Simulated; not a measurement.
**How TlBr (Pm-3m) expands on warming**

How much does TlBr expand with temperature?

Calculated with an electronic-structure code; DFT RPBE, scalar-relativistic, plane waves, PAW.

**1. Set-up**

Symmetry: Pm-3m, No. 221, cubic system. The conventional cell has a = 3.980 Å, b = 3.980 Å, c = 3.980 Å, α = 90.00°, β = 90.00°, γ = 90.00°. Tl has 8 Br at 3.45 Å nearest. Br has 8 Tl at 3.45 Å nearest. Farther neighbours and most contacts between anions are not listed.

**2. Probe on a coarse mesh**

A cheap single point shows whether the cell is a metal or an insulator and how far it is from rest; that sets the k-mesh and the occupations of what follows.

File input.yaml:

```yaml
crystal:
  lattice:
    - [3.98, 0.0, 0.0]
    - [0.0, 3.98, 0.0]
    - [0.0, 0.0, 3.98]
  atoms:
    - { symbol: Tl, position: [0.0, 0.0, 0.0] }
    - { symbol: Br, position: [0.5, 0.5, 0.5] }
kpoints:
  mp_grid: { grid: [4, 4, 4] }
hamiltonian:
  xc: rpbe
scf:
  occupations: { method: gaussian, width: 0.1 }
output:
  forces: true
  stress: true
  eigenvalues: true
```

On the command line:

```console
dft run input.yaml --threads 4 --pin off --max-ram 8192MiB --backend cpu --events-out ev --progress --plain --runs-dir out
```

Numbers of over 12 decimals in the logs are rounded to 6 here.

What it wrote:

```text
Engine: dft, x86_64-unknown-linux-gnu
Pseudopotentials: kind: paw
Pseudopotential: Tl, paw, valence charge 13, recommended cutoff 420 eV (normal), Tl.paw
Pseudopotential: Br, paw, valence charge 7, recommended cutoff 420 eV (normal), Br.paw
Functional definition: RPBE
  parameter kappa = 0.804
  parameter beta = 0.066725
  exchange = rpbe_x(kappa = kappa, mu = beta*pi^2/3)
  correlation = pbe_c(beta = beta)
Crystal: 2 atoms, lattice volume = 63.045 Å³
Basis set: ecut = 420 eV, 1237 PW (Γ), exchange–correlation on 54×54×54 points (8 copies of the dense FFT grid, shifted against one another)
Bands: 14, of which v1, the nominal top of the filled ones, is band 10 counted from 1 (9 counted from 0)
Symmetry: 48 space group operations
Space group: Pm-3m (ITA 221), of the structure as read, at distance tolerance 4.0e-5 Å
k-points: 10 of 64
Non-local potential: Tl, projectors of the file, l = 0: 2, l = 1: 2, l = 2: 2, l = 3: 1
Non-local potential: Br, projectors of the file, l = 0: 2, l = 1: 2, l = 2: 2
PAW form: soft (Blöchl's): semilocal exchange-correlation on the pseudo side does not see the compensation charge
PAW frozen core: Tl, regenerated for the run's functional, and the local potential with it (the file was generated under x = pbe(κ = 0.804, μ = 0.219515), c = pbe(β = 0.066725))
PAW frozen core: Br, regenerated for the run's functional, and the local potential with it (the file was generated under x = pbe(κ = 0.804, μ = 0.219515), c = pbe(β = 0.066725))
PAW one-centre angular grid: Tl, 590 points (default); XC on 64 Gauss nodes
PAW one-centre angular grid: Br, 110 points (default); XC on 64 Gauss nodes
Initial density: superposition of atomic densities (neutral atoms: chi_scale 0, normalization atom), corrected by the library's trained network
Initial wavefunctions: pseudopotential atomic-orbital guess
Functional: x = rpbe, c = pbe(β = 0.066725)
SCF iter   1: F=—  HF=-14250.252920 eV  |F-HF|=—  |Δ(HF+E_count)|=         —  Δρ=3.00e-3  dr2=9.39e-3  ethr=1.77e-3  ⟨swp⟩=6.1  Hψ=788  notcnv=0
preconditioner: auto → Resta (q_TF=auto, 2.253 Å⁻¹)  ε∞=3.5  [insulator: Δε(μ)=2.017 eV  Ē_g=13.212 eV  σ=0.100 eV  W_gap=1.00  n_scr=18 (ndim 8)  ℏωp=20.9 eV  f_vac=0.000  D(μ)=0.00/eV (n_scr^D=0)  ε∞_Penn≈3.5]
SCF iter   2: F=—  HF=-14250.250755 eV  |F-HF|=—  |Δ(HF+E_count)|=   2.16e-3  Δρ=1.07e-3  dr2=5.91e-4  ethr=4.69e-5  ⟨swp⟩=2.8  Hψ=318  notcnv=0
SCF iter   3: F=—  HF=-14250.250786 eV  |F-HF|=—  |Δ(HF+E_count)|=   3.06e-5  Δρ=5.05e-4  dr2=1.50e-4  ethr=2.95e-6  ⟨swp⟩=2.1  Hψ=232  notcnv=0
SCF iter   4: F=—  HF=-14250.250861 eV  |F-HF|=—  |Δ(HF+E_count)|=   7.46e-5  Δρ=1.53e-4  dr2=2.22e-5  ethr=7.52e-7  ⟨swp⟩=2.8  Hψ=236  notcnv=0
SCF iter   5: F=—  HF=-14250.250877 eV  |F-HF|=—  |Δ(HF+E_count)|=   1.65e-5  Δρ=2.67e-5  dr2=7.31e-7  ethr=1.11e-7  ⟨swp⟩=2.0  Hψ=216  notcnv=0
SCF iter   6: F=-14250.250878 eV  HF=-14250.250878 eV  |F-HF|=1.53e-8  |Δ(HF+E_count)|=   1.03e-6  Δρ=2.84e-6  dr2=4.27e-9  ethr=5.00e-10  ⟨swp⟩=7.0  Hψ=772  notcnv=0
SCF 1 converged in 6 iterations: F = -14250.250878 eV  dr2 = 4.27e-9
  greatest PAW one-centre occupation: 0.967 electrons in one spin orbital (limit 2), on the Tl atom at site 0 (counted from 0), in its partial waves of l = 2
SCF converged after 6 iterations
Free energy (F): -14250.250878 eV
Harris-Foulkes:  -14250.250878 eV  (|F-HF|=1.53e-8)
Internal energy: -14250.250878 eV  (E = F + TS)
E sigma→0 (E₀):  -14250.250878 eV
Fermi energy:    6.293042 eV
--- Per-component energies (eV) ---
  E_band       = -39.154682
  E_kinetic    = 465.487722
  E_local      = -1222.329236  (includes V_loc(G=0)·N_el)
  E_nonlocal   = 387.326877
  E_hartree    = 428.018512
  E_xc         = -497.146682
  E_vxc        = -245.729607  (∫ρ·V_xc dr)
  E_paw        = -12428.697000  (= ΣΔE_a)
  E_vpaw       = -279.948069  (= ΣTr[D̂ρ^β])
  E_aug_tail   = 0.000033  (compensation charges beyond the density's cutoff)
  E_ewald      = -1382.950630
  E_core_change = 0.039525  (= ΣΔE_core)
  E_smearing   = -0.000000  (= −TS)
  E_closure    = 0.000000  (closes the sum)
  Σ components = -14250.250878   (vs F -14250.250878, Δ=0.00e0)
--- Forces (eV/Å), atoms counted from 1 ---
  atom   1  Tl     0.00000000    -0.00000000    -0.00000000
  atom   2  Br     0.00000000    -0.00000000     0.00000000
  max |Σ_I F_I| component: 5.92e-31 eV/Å
--- Stress (GPa, compression-positive) ---
        3.331356       0.000000       0.000000
        0.000000       3.331356       0.000000
        0.000000       0.000000       3.331356
  P = ⅓ Tr σ = 3.3314 GPa (33.314 kbar)
--- Band table (eV; the first three rows and the last of 10) ---
  k-point 0: bands = [... 6 lower, 0.7136, 3.9966, 3.9966, 3.9966, 12.4365, 12.4365, 12.5943, 12.5943]
  k-point 1: bands = [... 6 lower, 0.2504, 4.2274, 4.2274, 4.3935, 9.4783, 11.8544, 11.8544, 12.8087]
  k-point 2: bands = [... 6 lower, -0.1881, 4.4855, 4.4855, 5.2937, 7.2924, 11.1389, 11.1389, 13.4178]
  k-point 9: bands = [... 6 lower, 2.5673, 3.3853, 3.3853, 3.3853, 7.5549, 7.5549, 7.5549, 18.2665]
```

It took 0.28 s on 4 threads of Intel Xeon 6975P-C (Granite Rapids), shared host; peak memory 0.35 GiB; 0.61 s of CPU time.

Reading the cycles: dr2 is the Hartree energy of the density residual (eV), the measure of convergence; HF is the Harris–Foulkes estimate of the energy, which meets the free energy F at convergence.

A gap read on the k-mesh alone can miss the band edges.

This step gave:

* pressure: 3.331 GPa
* gap on the k-mesh: 1.999 eV
* volume per atom: 31.52 Å³

The start is under 3.3 GPa at this level and looks like an insulator or semiconductor on this mesh.

**3. Relaxation**

Phonons are second derivatives about a minimum, so cell and atoms are relaxed first, inside the symmetry of the start.

input.yaml, the sections that differ from step 2:

```yaml
kpoints:
  mp_grid: { grid: [8, 8, 8] }
scf:
  occupations: { method: gaussian, width: 0.02 }
output:
  forces: true
  stress: true
  eigenvalues: true
  write_density: true
  write_potential: true
  elf: true
  volumetric_format: npy
relax:
  adjacent_minimum: "off"
  f_tol: 0.005
  max_steps: 80
  cell: { stress_tol: 0.05 }
# crystal, hamiltonian: as in step 2
```

What it wrote:

```text
[...]
Crystal: 2 atoms, lattice volume = 63.045 Å³
Basis set: ecut = 420 eV, 1237 PW (Γ), exchange–correlation on 54×54×54 points (8 copies of the dense FFT grid, shifted against one another)
Bands: 14, of which v1, the nominal top of the filled ones, is band 10 counted from 1 (9 counted from 0)
Symmetry: 48 space group operations
[...]
k-points: 35 of 512
[...]
SCF iter   1: F=—  HF=-14250.263069 eV  |F-HF|=—  |Δ(HF+E_count)|=         —  Δρ=2.71e-3  dr2=7.15e-3  ethr=1.77e-3  ⟨swp⟩=6.7  Hψ=2860  notcnv=0
[...]
SCF iter   6: F=-14250.261430 eV  HF=-14250.261430 eV  |F-HF|=1.76e-8  |Δ(HF+E_count)|=   8.52e-7  Δρ=3.03e-6  dr2=5.96e-9  ethr=5.00e-10  ⟨swp⟩=11.3  Hψ=3994  notcnv=0
SCF 1 converged in 6 iterations: F = -14250.261430 eV  dr2 = 5.96e-9
[...]
relax step   1: F+E_penalty+E_count = -14250.26143016 eV  Δ(F+E_penalty+E_count) = +0.000e0 eV  max|allowed force component| = 8.848e-29 eV/Å  Δτ_max = 0.0000 Å  P = +3.213 GPa  Ω = 63.045 Å³  (6 SCF iters, dr2 threshold 1.00e-7 eV, accepted)
Crystal: 2 atoms, lattice volume = 68.165 Å³
Basis set: ecut = 420 eV, 1357 PW (Γ), exchange–correlation on 54×54×54 points (8 copies of the dense FFT grid, shifted against one another)
[...]
iter 1 solved again at ethr=6.07e-5 eV; its pass at ethr=3.10e-3 eV (dr2=1.21e-2 eV) is discarded
[...]
SCF iter   6: F=-14250.331886 eV  HF=-14250.331886 eV  |F-HF|=2.56e-8  |Δ(HF+E_count)|=   5.22e-7  Δρ=3.77e-6  dr2=9.66e-9  ethr=1.00e-9  ⟨swp⟩=9.7  Hψ=3698  notcnv=0
SCF 2 converged in 6 iterations: F = -14250.331886 eV  dr2 = 9.66e-9
relax step   2: F+E_penalty+E_count = -14250.33188613 eV  Δ(F+E_penalty+E_count) = -7.046e-2 eV  max|allowed force component| = 9.018e-31 eV/Å  Δτ_max = 0.0000 Å  P = +1.377 GPa  Ω = 68.165 Å³  energy of the carried Pulay correction = -7.300e-4 eV  (6 SCF iters, dr2 threshold 2.00e-7 eV, accepted)
Crystal: 2 atoms, lattice volume = 72.584 Å³
Basis set: ecut = 420 eV, 1365 PW (Γ), exchange–correlation on 54×54×54 points (8 copies of the dense FFT grid, shifted against one another)
[...]
SCF iter   6: F=-14250.353882 eV  HF=-14250.353882 eV  |F-HF|=1.17e-8  |Δ(HF+E_count)|=   1.42e-7  Δρ=2.77e-6  dr2=4.80e-9  ethr=1.00e-9  ⟨swp⟩=9.1  Hψ=3670  notcnv=0
SCF 3 converged in 6 iterations: F = -14250.353882 eV  dr2 = 4.80e-9
relax step   3: F+E_penalty+E_count = -14250.35388176 eV  Δ(F+E_penalty+E_count) = -2.200e-2 eV  max|allowed force component| = 1.722e-30 eV/Å  Δτ_max = 0.0000 Å  P = +0.322 GPa  Ω = 72.584 Å³  energy of the carried Pulay correction = -1.290e-3 eV  (6 SCF iters, dr2 threshold 2.00e-7 eV, accepted)
[...]
relax step   4: F+E_penalty+E_count = -14250.35537394 eV  Δ(F+E_penalty+E_count) = -1.492e-3 eV  max|allowed force component| = 2.136e-30 eV/Å  Δτ_max = 0.0000 Å  P = -0.010 GPa  Ω = 74.377 Å³  energy of the carried Pulay correction = -1.502e-3 eV  (5 SCF iters, dr2 threshold 2.00e-7 eV, accepted)
Basis set: ecut = 420 eV, 1419 PW (Γ), exchange–correlation on 60×60×60 points (8 copies of the dense FFT grid, shifted against one another)
[...]
SCF iter   1: F=—  HF=-14250.356268 eV  |F-HF|=—  |Δ(HF+E_count)|=         —  Δρ=1.50e-4  dr2=2.84e-6  ethr=6.10e-6  ⟨swp⟩=2.5  Hψ=4107  notcnv=0
eigensolver tolerance schedule: the retry pair's looser diagonalisation over-reported the residual by 428.57 of it (diagonalisation noise at 5.48 of the residual, at the tolerance the schedule requests for it); recorded, not acted on — ethr = c·dr2/N_el stays at c = 1.0e-1
[...]
SCF iter   2: F=—  HF=-14250.356299 eV  |F-HF|=—  |Δ(HF+E_count)|=   3.07e-5  Δρ=7.52e-5  dr2=5.88e-7  ethr=1.42e-8  ⟨swp⟩=3.1  Hψ=1051  notcnv=0
[...]
SCF iter   6: F=-14250.356318 eV  HF=-14250.356318 eV  |F-HF|=2.91e-11  |Δ(HF+E_count)|=  2.87e-10  Δρ=1.58e-7  dr2=1.75e-11  ethr=1.00e-12  ⟨swp⟩=6.0  Hψ=2379  notcnv=0
SCF 5 converged in 6 iterations: F = -14250.356318 eV  dr2 = 1.75e-11
[...]
relax step   5: F+E_penalty+E_count = -14250.35631796 eV  Δ(F+E_penalty+E_count) = -9.440e-4 eV  max|allowed force component| = 2.794e-30 eV/Å  Δτ_max = 0.0000 Å  P = -0.023 GPa  Ω = 74.377 Å³  stress off target by 2.28e-2 GPa  SCF on the basis re-selected at this cell (its energy is not comparable with the rows above)  (6 SCF iters)
basis re-selected at this cell: Δ(F+E_penalty+E_count) = -9.440e-4 eV, ΔP = -0.013 GPa vs the last step (what re-selecting the basis moved, of the pressure what is left beyond the Pulay correction that the steps carried, after the strain that the cell walked since its last selection, with what the two solves' SCF thresholds leave and, on support functions, any second-order correction that the steps lacked; it is no measure of the basis error at this ecutwfc). The dense FFT grid was sized anew with the basis: this SCF ran on 30×30×30 points, the steps before it on 27×27×27, so part of this shift can come from that change (see relax.cell in the input reference). [rest of the remark cut]
SCF converged after 6 iterations
Free energy (F): -14250.356318 eV
[...]
Internal energy: -14250.356318 eV  (E = F + TS)
E sigma→0 (E₀):  -14250.356318 eV
Fermi energy:    4.481694 eV
[...]
--- Stress (GPa, compression-positive) ---
       -0.022758      -0.000000      -0.000000
       -0.000000      -0.022758       0.000000
        0.000000       0.000000      -0.022758
  P = ⅓ Tr σ = -0.0228 GPa (-0.228 kbar)
--- Band table (eV; the first three rows and the last of 35) ---
  k-point 0: bands = [... 6 lower, -0.9654, 2.6269, 2.6269, 2.6269, 10.0249, 10.0249, 10.0249, 10.8468]
  k-point 1: bands = [... 6 lower, -1.0193, 2.6555, 2.6728, 2.6728, 8.9063, 9.8916, 9.8916, 10.9466]
  k-point 2: bands = [... 6 lower, -1.1570, 2.7884, 2.7884, 2.7963, 7.4115, 9.5649, 9.5649, 11.2367]
  k-point 34: bands = [... 6 lower, 0.4416, 2.1221, 2.1221, 2.1221, 6.1242, 6.1242, 6.1242, 15.3749]
--- Relaxed structure (4 steps of the walk, 4 accepted, 1 SCFs on fresh bases) ---
  F+E_penalty+E_count = -14250.35631796 eV   max|allowed force component| = 2.794e-30 eV/Å   (the final SCF, on the basis selected at the relaxed cell)
  cell:  # Å, volume = 74.3774 Å³
    - [4.205461, 0, 0]
    - [0, 4.205461, 0.0]
    - [0, 0.0, 4.205461]
  atoms:
    - { symbol: Tl, position: [0, 0, 0] }
    - { symbol: Br, position: [0.500000, 0.500000, 0.500000] }
```

Run time: 2 s. Hardware: 4 threads; peak memory 0.43 GiB; 6.5 s of CPU time.

Step by step:

```
step  energy less that of the first step (eV)  largest force component (eV/Å)  pressure (GPa)  volume (Å³)
   1                                   0.0000                          0.0000            3.21        63.04
   2                                  -0.0705                          0.0000            1.38        68.16
   3                                  -0.0925                          0.0000            0.32        72.58
   4                                  -0.0939                          0.0000           -0.01        74.38
  5*                                  -0.0949                          0.0000           -0.02        74.38
```

Relaxation steps marked * repeat the geometry before them on a plane-wave basis chosen anew for their cell, so energy and pressure can jump there.

The run keeps the 48 symmetry operations that it works with, so distortions that break them were not tested.

```
conventional cell, symmetrised  before  after   change
                         a (Å)   3.980  4.205   +5.7 %
                         b (Å)   3.980  4.205   +5.7 %
                         c (Å)   3.980  4.205   +5.7 %
              volume (Å³/atom)   31.52  37.19  +18.0 %
```

Final coordinates:

```xyz
2
Lattice="4.2055 0.0000 0.0000 0.0000 4.2055 0.0000 0.0000 0.0000 4.2055" Properties=species:S:1:pos:R:3 pbc="T T T"
Tl    0.0000    0.0000    0.0000
Br    2.1027    2.1027    2.1027
```

This step gave:

```
pressure          : -0.02276 GPa
gap on the k-mesh : 2.391 eV
volume per atom   : 37.19 Å³
```

Electrostatic potential energy in the ac plane at fractional y = 0.500, with atoms of Br within 0.2 Å of it. With pseudopotentials it is smooth inside the atoms' cores, unlike the true potential.

Values in eV, 14 rows by 14 columns, each cell a mean:
```
  7   8   8   8   9   9   9   9   9   9   9   8   8   7
  8   8   8   9   9   9   9   9   9   9   9   8   8   8
  8   8   8   9   8   7   6   6   7   8   8   9   8   8
  9   9   9   8   6   2  -3  -5  -1   4   7   8   9   9
  9   9   9   7   2 -15 -35 -42 -30  -7   4   8   9   9
  9   9   8   5  -8 -44 -64 -66 -60 -30  -1   7   9   9
  9   9   8   4 -15 -55 -67 -67 -66 -42  -5   6   9   9
  9   9   8   5 -11 -50 -66 -67 -64 -35  -3   6   9   9
  9   9   8   6  -1 -27 -50 -55 -44 -15   2   7   9   9
  9   9   9   8   5  -1 -11 -15  -8   2   6   8   9   9
  8   8   9   8   8   6   5   4   5   7   8   9   9   8
  8   8   8   9   9   8   8   8   8   9   9   8   8   8
  7   8   8   8   9   9   9   9   9   9   9   8   8   8
  7   7   8   8   9   9   9   9   9   9   9   8   8   7
```
Columns run along a (4.2 Å; values clipped at the 3rd and 97th percentile), rows up along c (4.2 Å). Atoms in or near the plane, at fractional coordinates: Br at (0.50, 0.50).

Valence density in the ac plane at fractional y = 0.500, with atoms of Br within 0.2 Å of it. It is the smooth field of the valence electrons, not physical close to the nuclei.

Values in e/Å³, 14 rows by 14 columns, each cell a mean:
```
0.0 0.0 0.0 0.0 0.0 0.0 0.0 0.0 0.0 0.0 0.0 0.0 0.0 0.0
0.0 0.0 0.0 0.0 0.1 0.1 0.1 0.1 0.1 0.1 0.0 0.0 0.0 0.0
0.0 0.0 0.0 0.1 0.1 0.2 0.2 0.3 0.2 0.2 0.1 0.1 0.0 0.0
0.0 0.0 0.1 0.1 0.3 0.5 0.6 0.7 0.6 0.4 0.2 0.1 0.0 0.0
0.0 0.0 0.1 0.2 0.5 0.9 1.1 1.1 1.0 0.7 0.4 0.2 0.1 0.0
0.0 0.0 0.1 0.3 0.7 1.1 0.9 0.7 1.0 1.0 0.6 0.2 0.1 0.0
0.0 0.1 0.1 0.4 0.9 1.0 0.5 0.2 0.7 1.1 0.7 0.3 0.1 0.0
0.0 0.0 0.1 0.4 0.8 1.1 0.7 0.5 0.9 1.1 0.6 0.2 0.1 0.0
0.0 0.0 0.1 0.3 0.6 1.0 1.1 1.0 1.1 0.9 0.5 0.2 0.1 0.0
0.0 0.0 0.1 0.2 0.3 0.6 0.8 0.9 0.7 0.5 0.3 0.1 0.1 0.0
0.0 0.0 0.0 0.1 0.2 0.3 0.4 0.4 0.3 0.2 0.1 0.1 0.0 0.0
0.0 0.0 0.0 0.0 0.1 0.1 0.1 0.1 0.1 0.1 0.1 0.0 0.0 0.0
0.0 0.0 0.0 0.0 0.0 0.0 0.0 0.1 0.0 0.0 0.0 0.0 0.0 0.0
0.0 0.0 0.0 0.0 0.0 0.0 0.0 0.0 0.0 0.0 0.0 0.0 0.0 0.0
```
Columns run along a (4.2 Å), rows up along c (4.2 Å). Atoms in or near the plane, at fractional coordinates: Br at (0.50, 0.50).

ELF in the ac plane at fractional y = 0.500, with atoms of Br within 0.2 Å of it. It is the smooth field of the valence electrons, not physical close to the nuclei.

Ten even steps from '_' (0.01) to '@' (0.87), each cell a mean:
```
____________....____________
________::--==++==--..______
____..--**##%%%%%%##++::____
____::**%%@@@@@@@@@@%%++..__
__..++%%@@@@@@%%@@@@@@##--__
__..**@@@@##--..==@@@@%%==__
__::**@@@@++____..%%@@%%++..
__..**@@@@##..__--@@@@%%==..
__..++%%@@@@##++##@@@@##--__
____--##@@@@@@@@@@@@%%**::__
____..==##%%@@@@@@%%**--____
______..--++******++::..____
__________....::....________
____________________________
```
Columns run along a (4.2 Å), rows up along c (4.2 Å). Atoms in or near the plane, at fractional coordinates: Br at (0.50, 0.50).

The relaxation ends with a pressure of -0.02 GPa.

[end of part 1 of 4]

[Logs are printed without paths, hosts, clocks, repeated set-up lines and the standing remarks that a program may print on its own settings, such as how far it seeks lower states.]

[Hosts, paths, dates, database ids (printed as entryN), source tags and the programs' standing remarks are cut or masked in the printed files.]

[A step with changed settings may run another functional than the one named; its input shows which.]
